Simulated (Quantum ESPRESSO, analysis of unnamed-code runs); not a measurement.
# Vibrations at H_i in TaAlO4 (C2/m) from displaced atoms (Quantum ESPRESSO)

Aim: the highest vibrational modes at H_i in TaAlO4 (C2/m), charge +1, from forces under small displacements. Model: a cell of 48 host atoms with 1 H put in.

Main program and level: Quantum ESPRESSO 7.5; Quantum ESPRESSO plane-wave DFT, LDA, GBRV 1.5 LDA potentials; relaxation and finite-displacement force constants of a defect supercell.

### 1. The structure

The cell holds 49 atoms: 8 Ta, 8 Al, 32 O and 1 H. Cell: a = 7.429 Å, b = 11.817 Å, c = 12.639 Å, α = 35.2°, β = 95.8°, γ = 78.5°. It derives from TaAlO4. Nearest the centre at fractional (0.326, 0.888, 0.174): H49 at 0.14 Å, O17 at 0.96 Å, Ta2 at 1.96 Å, Ta3 at 2.04 Å, O30 at 2.27 Å, O31 at 2.38 Å, O39 at 2.69 Å, O38 at 2.71 Å. The cell carries charge +1.

The host's cell was relaxed beforehand at this level; the supercell's shortest repeat is 7.4 Å, and it is sampled at the zone centre.

### 2. Relaxation

Harmonic modes want a structure without forces; the start is slightly displaced and has no symmetry.

pw.in reads:

```
&CONTROL
  calculation = 'relax'
  prefix = 'pwscf'
  outdir = './tmp'
  pseudo_dir = './pseudo'
  tprnfor = .true.
  disk_io = 'low'
  nstep = 90
  forc_conv_thr = 0.00047
  etot_conv_thr = 0.0001
/
&SYSTEM
  ibrav = 0
  nat = 49
  ntyp = 4
  ecutwfc = 45
  ecutrho = 360
  nbnd = 168
  occupations = 'smearing'
  smearing = 'fd'
  degauss = 0.00073499
  tot_charge = 1
  nosym = .true.
/
&ELECTRONS
  conv_thr = 5d-08
  electron_maxstep = 100
  mixing_beta = 0.5
/
&IONS
  ion_dynamics = 'bfgs'
/
ATOMIC_SPECIES
Ta   180.9479 ta_lda_v1.uspp.F.UPF
Al    26.9815 al_lda_v1.uspp.F.UPF
O     15.9990 o_lda_v1.2.uspp.F.UPF
H      1.0080 h_lda_v1.4.uspp.F.UPF
CELL_PARAMETERS angstrom
  -1.9523723771    3.7566308368    6.1048299619
  10.1151766983    0.0000000000    6.1099763436
  12.0675490755    3.7566308368    0.0051463817
ATOMIC_POSITIONS angstrom
Ta     6.8609309345    1.8827966015    1.4106485986
Ta    12.8278926321    3.7225305279    1.3429603657
Ta    10.9468254130    3.8571469802    7.4852483303
Ta    16.9667820571    5.6422938860    7.5300903152
Ta     3.2558454298    1.8643583977    4.6947768998
Ta     9.2984683017    3.7364676186    4.6909246316
Ta     7.3071480356    3.7372877707   10.7749928043
Ta    13.3659145475    5.6159345580   10.8092609861
Al     6.8579477203    1.8755114542    4.9768136250
Al    12.8812905983    3.7559033226    5.0188378463
Al     0.7988698798    3.7494645377    4.9973140436
Al     6.8434638954    5.6508597346    5.0024520005
Al    13.3742691171    1.8915812664    7.1966336600
Al    19.4068559511    3.7582877990    7.2089175840
Al     7.3226065675    3.7577729403    7.2231968269
Al    13.3515497725    5.6478369955    7.2071779769
O     11.3861642811    2.0283466594    7.3998206841
O     17.4500597649    3.7577485802    7.3538747403
O      5.3976682910    3.7668744908    7.3390802550
O     11.4442832741    5.6565240941    7.3325162719
O      8.7991259152    1.8713658048    4.8792105077
O     14.8120454558    3.7479413129    4.8769317328
O      2.7757857564    3.7738091669    4.8548753737
O      8.7841592005    5.6446498066    4.8474151847
O      5.0352980363    1.8768561145    5.3136838582
O     11.0863611805    3.7517226355    5.2918731860
O      9.1198948139    3.7794837778   11.3958114121
O     15.1528670768    5.6402350912   11.4029934204
O      5.0699718506    1.8616044113    0.8149748880
O     11.0734370600    3.8440904200    0.8667025386
O      9.1525225037    3.8067594136    6.8970606464
O     15.2038897078    5.6348652618    6.9338747890
O      3.3853138537    1.8835156191    2.8681458712
O      9.4079218560    3.7520636836    2.8825432097
O      7.4885402050    3.7903021862    8.9883962379
O     13.5104947970    5.6380273144    9.0108404759
O      6.7078533549    1.8752264635    3.2270443550
O     12.7520725982    3.7411256993    3.2178928817
O     10.7924309092    3.7408135675    9.3278081499
O     16.8128067971    5.6495272558    9.3293749429
O     13.2589011991    1.8694499931    5.2407575787
O     19.2613699452    3.7396597248    5.2505525139
O      7.1918585585    3.7693299646    5.2137720881
O     13.2689126794    5.6222637997    5.2542215923
O      6.9747560629    1.8552628943    6.9961531923
O     13.0281919399    3.7556437632    6.9758804079
O      0.9366192526    3.7420035520    6.9913215716
O      6.9646484158    5.6341783990    6.9655165151
H     10.3953038028    1.7824860320    7.5139995979
K_POINTS gamma
```

Launch:

```sh
OMP_NUM_THREADS=1 mpirun -n 4 pw.x -in pw.in > pw.out
```

What it wrote:

```text
[shortened: banners, details of potentials and solvers, and blank lines are left out]
     gamma-point specific algorithms are used
     one sub-group per band group will be used
     scalapack distributed-memory algorithm (size of sub-group:  2*  2 procs)
     bravais-lattice index     =            0
     lattice parameter (alat)  =      14.0391  a.u.
     unit-cell volume          =    3735.7430 (a.u.)^3
     number of atoms/cell      =           49
     number of atomic types    =            4
     number of electrons       =       320.00
     number of Kohn-Sham states=          168
     kinetic-energy cutoff     =      45.0000  Ry
     charge density cutoff     =     360.0000  Ry
     scf convergence threshold =      5.0E-08
     mixing beta               =       0.5000
     number of iterations used =            8  plain     mixing
     energy convergence thresh.=      1.0E-04
     force convergence thresh. =      4.7E-04
     Exchange-correlation=  SLA  PZ   NOGX NOGC
                           (   1   1   0   0   0   0   0)
     nstep                     =           90
     crystal axes: (cart. coord. in units of alat)
               a(1) = (  -0.262797   0.505658   0.821735 )
               a(2) = (   1.361544   0.000000   0.822427 )
               a(3) = (   1.624341   0.505658   0.000693 )
     PseudoPot. # 1 for Ta read from file:
     ta_lda_v1.uspp.F.UPF
     Pseudo is Ultrasoft + core correction, Zval = 13.0
[...]
PseudoPot. # 2 for Al read from file:
     al_lda_v1.uspp.F.UPF
     Pseudo is Ultrasoft + core correction, Zval =  3.0
[...]
PseudoPot. # 3 for O  read from file:
     o_lda_v1.2.uspp.F.UPF
     Pseudo is Ultrasoft + core correction, Zval =  6.0
[...]
PseudoPot. # 4 for H  read from file:
     h_lda_v1.4.uspp.F.UPF
     Pseudo is Ultrasoft, Zval =  1.0
     atomic species   valence    mass     pseudopotential
     Ta               13.00   180.94790     Ta( 1.00)
     Al                3.00    26.98150     Al( 1.00)
     O                 6.00    15.99900     O ( 1.00)
     H                 1.00     1.00800     H ( 1.00)
     No symmetry found
     site n.     atom                  positions (alat units)
         1        Ta     tau(   1) = (   0.9235090   0.2534320   0.1898790  )
         2        Ta     tau(   2) = (   1.7266861   0.5010676   0.1807679  )
         3        Ta     tau(   3) = (   1.4734868   0.5191875   1.0075446  )
         4        Ta     tau(   4) = (   2.2837973   0.7594755   1.0135805  )
[...]
number of k points=     1  Fermi-Dirac smearing, width (Ry)=  0.0007
                       cart. coord. in units 2pi/alat
        k(    1) = (   0.0000000   0.0000000   0.0000000), wk =   2.0000000
     Dense  grid:   215501 G-vectors     FFT dimensions: (  90, 135, 150)
     Smooth grid:    76119 G-vectors     FFT dimensions: (  60,  96, 108)
     starting charge     320.9752, renormalised to     320.0000
     Self-consistent Calculation
     iteration #  1     ecut=    45.00 Ry     beta= 0.50
     total energy              =   -2222.79119263 Ry
     estimated scf accuracy    <      17.35375676 Ry
     iteration #  2     ecut=    45.00 Ry     beta= 0.50
     total energy              =   -2227.87281520 Ry
     estimated scf accuracy    <       7.64820566 Ry
     iteration #  3     ecut=    45.00 Ry     beta= 0.50
     total energy              =   -2229.18494032 Ry
     estimated scf accuracy    <       0.47464445 Ry
[...]
c_bands:  1 eigenvalues not converged
[...]
[... 375 further cycles ...]
[...]
estimated scf accuracy    <       0.00000001 Ry
     iteration #  5     ecut=    45.00 Ry     beta= 0.50
     total energy              =   -2229.47663587 Ry
     estimated scf accuracy    <          6.5E-09 Ry
     iteration #  6     ecut=    45.00 Ry     beta= 0.50
     total energy              =   -2229.47663587 Ry
     estimated scf accuracy    <          8.6E-10 Ry
     iteration #  7     ecut=    45.00 Ry     beta= 0.50
     End of self-consistent calculation
          k = 0.0000 0.0000 0.0000 (  9510 PWs)   bands (ev):
   -60.4168 -60.4151 -60.1442 -60.1037 -60.0981 -60.0968 -60.0239 -60.0141
   -27.3307 -27.1684 -27.1625 -27.1507 -27.0640 -27.0510 -26.9109 -26.9064
   -26.9046 -26.8888 -26.8160 -26.8040 -26.7975 -26.7950 -26.7634 -26.7484
   -26.7466 -26.7458 -26.7366 -26.6930 -26.6864 -26.6784 -26.6611 -26.6577
[...]
the Fermi energy is     7.2019 ev
!    total energy              =   -2229.47663587 Ry
     estimated scf accuracy    <          2.1E-10 Ry
     smearing contrib. (-TS)   =       0.00000000 Ry
     internal energy E=F+TS    =   -2229.47663587 Ry
     The total energy is F=E-TS. E is the sum of the following terms:
     one-electron contribution =    -875.14144847 Ry
     hartree contribution      =     599.46319727 Ry
     xc contribution           =    -603.34880780 Ry
     ewald contribution        =   -1350.44957686 Ry
     convergence has been achieved in   7 iterations
     Forces acting on atoms (cartesian axes, Ry/au):
     atom    1 type  1   force =    -0.00003610   -0.00010216    0.00008393
     atom    2 type  1   force =     0.00014492    0.00020759   -0.00005384
     atom    3 type  1   force =    -0.00000469   -0.00005194    0.00022863
     atom    4 type  1   force =     0.00011202    0.00002628   -0.00006729
[...]
Total force =     0.001813     Total SCF correction =     0.000053
     Energy error            =      6.5E-06 Ry
     Gradient error          =      5.2E-04 Ry/Bohr
     number of scf cycles    =  47
     number of bfgs steps    =  46
     energy             old  =   -2229.4766293504 Ry
     energy             new  =   -2229.4766358693 Ry
     CASE: energy            _new < energy            _old
     new trust radius        =       0.0025631397 bohr
     new conv_thr            =       0.0000000005 Ry
ATOMIC_POSITIONS (angstrom)
Ta               6.8562543146        1.8826568035        1.4438289581
Ta              12.8360202402        3.7008654786        1.4712334313
Ta              10.8838376597        3.8229927797        7.5763788335
Ta              16.9589306446        5.6391995498        7.5507071051
[...]
Self-consistent Calculation
     iteration #  1     ecut=    45.00 Ry     beta= 0.50
     total energy              =   -2229.47663905 Ry
     estimated scf accuracy    <       0.00000363 Ry
     iteration #  2     ecut=    45.00 Ry     beta= 0.50
     total energy              =   -2229.47663941 Ry
     estimated scf accuracy    <       0.00000040 Ry
     iteration #  3     ecut=    45.00 Ry     beta= 0.50
     total energy              =   -2229.47663948 Ry
     estimated scf accuracy    <       0.00000011 Ry
     iteration #  4     ecut=    45.00 Ry     beta= 0.50
     total energy              =   -2229.47663953 Ry
     estimated scf accuracy    <          8.2E-09 Ry
     iteration #  5     ecut=    45.00 Ry     beta= 0.50
     total energy              =   -2229.47663953 Ry
     estimated scf accuracy    <          3.9E-09 Ry
     iteration #  6     ecut=    45.00 Ry     beta= 0.50
     End of self-consistent calculation
          k = 0.0000 0.0000 0.0000 (  9510 PWs)   bands (ev):
   -60.4164 -60.4148 -60.1444 -60.1041 -60.0980 -60.0967 -60.0236 -60.0138
   -27.3305 -27.1681 -27.1622 -27.1504 -27.0637 -27.0507 -26.9111 -26.9066
   -26.9043 -26.8889 -26.8157 -26.8039 -26.7974 -26.7952 -26.7637 -26.7484
   -26.7469 -26.7456 -26.7365 -26.6929 -26.6864 -26.6782 -26.6609 -26.6573
[...]
the Fermi energy is     7.2018 ev
!    total energy              =   -2229.47663956 Ry
     estimated scf accuracy    <          3.0E-10 Ry
     smearing contrib. (-TS)   =       0.00000000 Ry
     internal energy E=F+TS    =   -2229.47663956 Ry
     The total energy is F=E-TS. E is the sum of the following terms:
     one-electron contribution =    -875.13384237 Ry
     hartree contribution      =     599.45926822 Ry
     xc contribution           =    -603.34860548 Ry
     ewald contribution        =   -1350.45345993 Ry
     convergence has been achieved in   6 iterations
     Forces acting on atoms (cartesian axes, Ry/au):
     atom    1 type  1   force =     0.00001035   -0.00005005   -0.00015313
     atom    2 type  1   force =     0.00010565    0.00000649    0.00026330
     atom    3 type  1   force =     0.00006949    0.00002174    0.00010275
     atom    4 type  1   force =    -0.00005321   -0.00000080   -0.00000444
[...]
Total force =     0.001325     Total SCF correction =     0.000035
     Energy error            =      3.7E-06 Ry
     Gradient error          =      3.5E-04 Ry/Bohr
     bfgs converged in  48 scf cycles and  47 bfgs steps
     (criteria: energy <  1.0E-04 Ry, force <  4.7E-04 Ry/Bohr)
     End of BFGS Geometry Optimization
     Final energy             =   -2229.4766395604 Ry
Begin final coordinates
ATOMIC_POSITIONS (angstrom)
Ta               6.8562543146        1.8826568035        1.4438289581
Ta              12.8360202402        3.7008654786        1.4712334313
Ta              10.8838376597        3.8229927797        7.5763788335
Ta              16.9589306446        5.6391995498        7.5507071051
[...]
End final coordinates
   JOB DONE.
```

The job ended after 18 min (4 MPI ranks of Arm Neoverse V2, shared host; peak memory 1.8 GiB).

The steps of the relaxation (22 of 48):

```tsv
step	energy less that of the first step (eV)
0	0.0000
2	-1.2460
4	-1.4827
7	-1.7146
9	-1.8017
11	-1.8645
13	-1.9132
16	-2.0286
18	-2.1478
20	-2.2311
22	-2.3348
25	-2.4665
27	-2.5385
29	-2.6101
31	-2.6775
34	-2.7131
36	-2.7220
38	-2.7257
40	-2.7274
43	-2.7286
45	-2.7289
47	-2.7290
```

The atoms that moved most (Å):

```tsv
atom	dx	dy	dz	length
H49	0.832	0.102	-1.398	1.630
O17	-0.107	-0.145	-0.265	0.320
Ta2	0.008	-0.022	0.128	0.130
O33	-0.119	0.000	0.049	0.129
O30	0.005	-0.119	-0.011	0.119
Ta3	-0.063	-0.034	0.091	0.116
O38	-0.020	0.106	0.041	0.115
O46	-0.074	-0.009	0.065	0.099
```

First to last step the energy falls by 2.729 eV; the largest move, 1.63 Å, is that of H49.

### 3. Displaced atoms

Forces at +u and −u give one row of force constants by a central difference; the threshold is tighter, since small differences of forces are read.

4 atoms, the light atom and those nearest to it (O17, O26, O27 and H49) are moved by ±0.015 Å along x, y and z, one at a time: 24 runs. The first:

pw.in reads:

```
&CONTROL
  calculation = 'scf'
  prefix = 'pwscf'
  outdir = './tmp'
  pseudo_dir = './pseudo'
  tprnfor = .true.
  disk_io = 'low'
/
&SYSTEM
  ibrav = 0
  nat = 49
  ntyp = 4
  ecutwfc = 45
  ecutrho = 360
  nbnd = 168
  occupations = 'smearing'
  smearing = 'fd'
  degauss = 0.00073499
  tot_charge = 1
  nosym = .true.
/
&ELECTRONS
  conv_thr = 1d-09
  electron_maxstep = 100
  mixing_beta = 0.5
  startingpot = 'file'
  startingwfc = 'file'
/
ATOMIC_SPECIES
Ta   180.9479 ta_lda_v1.uspp.F.UPF
Al    26.9815 al_lda_v1.uspp.F.UPF
O     15.9990 o_lda_v1.2.uspp.F.UPF
H      1.0080 h_lda_v1.4.uspp.F.UPF
CELL_PARAMETERS angstrom
  -1.9523723771    3.7566308368    6.1048299619
  10.1151766983    0.0000000000    6.1099763436
  12.0675490755    3.7566308368    0.0051463817
ATOMIC_POSITIONS angstrom
Ta     6.8562543146    1.8826568035    1.4438289581
Ta    12.8360202402    3.7008654786    1.4712334313
Ta    10.8838376597    3.8229927797    7.5763788335
[... 13 atom lines left out ...]
O     11.2939604946    1.8836177084    7.1352444305
[... 12 atom lines left out ...]
O     11.0789130121    3.7255695224    0.8552606053
O      9.1269147288    3.7954908040    6.9602515614
[... 17 atom lines left out ...]
H     11.2268617091    1.8845348428    6.1157591054
K_POINTS gamma
```

What it wrote:

```text
[shortened: banners, details of potentials and solvers, and blank lines are left out]
[banner, memory and clock lines left out]
     gamma-point specific algorithms are used
     one sub-group per band group will be used
     bravais-lattice index     =            0
     lattice parameter (alat)  =      14.0391  a.u.
     unit-cell volume          =    3735.7430 (a.u.)^3
     number of atoms/cell      =           49
     number of atomic types    =            4
     number of electrons       =       320.00
     number of Kohn-Sham states=          168
     kinetic-energy cutoff     =      45.0000  Ry
     charge density cutoff     =     360.0000  Ry
     scf convergence threshold =      1.0E-09
     mixing beta               =       0.5000
     number of iterations used =            8  plain     mixing
     Exchange-correlation=  SLA  PZ   NOGX NOGC
                           (   1   1   0   0   0   0   0)
     crystal axes: (cart. coord. in units of alat)
[...]
The initial density is read from file :
     ./tmp/pwscf.save/charge-density
     Self-consistent Calculation
     iteration #  1     ecut=    45.00 Ry     beta= 0.50
     total energy              =   -2229.47231637 Ry
     estimated scf accuracy    <       0.02542043 Ry
     iteration #  2     ecut=    45.00 Ry     beta= 0.50
[...]
total energy              =   -2229.47656011 Ry
     estimated scf accuracy    <          2.9E-09 Ry
     iteration # 11     ecut=    45.00 Ry     beta= 0.50
[...]
k = 0.0000 0.0000 0.0000 (  9510 PWs)   bands (ev):
   -60.4214 -60.4198 -60.1398 -60.1017 -60.1004 -60.0997 -60.0226 -60.0127
[...]
the Fermi energy is     7.2035 ev
!    total energy              =   -2229.47656011 Ry
     estimated scf accuracy    <          2.9E-10 Ry
[...]
convergence has been achieved in  11 iterations
     Forces acting on atoms (cartesian axes, Ry/au):
     atom    1 type  1   force =    -0.00028601   -0.00004882   -0.00028997
[...]
Total force =     0.007616     Total SCF correction =     0.000072
```

It took 30 s on 4 MPI ranks; peak memory 1.8 GiB.

Force on H49 when it is itself moved (eV/Å):

```tsv
move	Fx	Fy	Fz
−x	0.0366	-0.0010	0.0336
+x	-0.0372	-0.0010	-0.0260
−y	-0.0009	0.0371	0.0024
+y	-0.0009	-0.0391	0.0029
−z	0.0271	-0.0012	0.4938
+z	-0.0327	-0.0008	-0.5577
```

The 24 runs took 11 min together.

### 4. The modes

The force constants among the moved atoms are symmetrised, corrected on the diagonal by the sum over all atoms, weighted by the masses and diagonalised.

Frequencies (cm⁻¹): 248, 270, 334, 402, 440, 476, 679, 758, 778, 841, 904, 3165.

The highest, neighbours within 1.3 cm⁻¹ together:

```tsv
mode (cm⁻¹)	modes	mostly on	share
3165	1	H49	0.95
904	1	H49	0.64
841	1	H49	0.56
778	1	H49 and 2 O	0.97
758	1	3 O atoms	0.96
679	1	O17	0.66
476	1	3 O atoms	0.98
440	1	2 O atoms	0.98
```

With one mass changed (modes that lie mostly on that atom and can be followed):

```tsv
atom	new mass (u)	mode (cm⁻¹)	with the new mass (cm⁻¹)	old over new
H49	2.014	3165	2300	1.377
```

### 5. What came out

```json
{
 "atoms displaced": "4",
 "highest modes": "3165, 904, 841, 778 cm⁻¹",
 "highest mode lies on": "H49, share 0.95"
}
```

**Reading.** The highest mode lies at 3165 cm⁻¹, with a share of 0.95 on H49. In the relaxed cell the nearest neighbours of H49 are O17 at 1.02 Å, O26 at 1.97 Å and O27 at 1.98 Å. A mass of 2.01 u on H49 moves the 3165 cm⁻¹ mode to 2300 cm⁻¹, a ratio of 1.377 against 1.414 for the atom alone on a fixed wall. The host's spectrum isn't part of this session; modes inside it are discrete here only because the other atoms are held. The runs told in this session's steps took 29 min of wall time together, on 4 MPI ranks. Limits: harmonic modes at zero temperature, one cell at the zone centre, and LDA's own bond lengths, which move frequencies by a few per cent; hydrogen in a bridge or a short hydrogen bond is strongly anharmonic, and modes on the outer displaced atoms depend on the cut.

[Logs are printed without paths, hosts, clocks, repeated set-up lines and the standing remarks that a program may print on its own settings, such as how far it seeks lower states.]

[Hosts, paths, dates, database ids (printed as entryN), source tags and the programs' standing remarks are cut or masked in the printed files.]
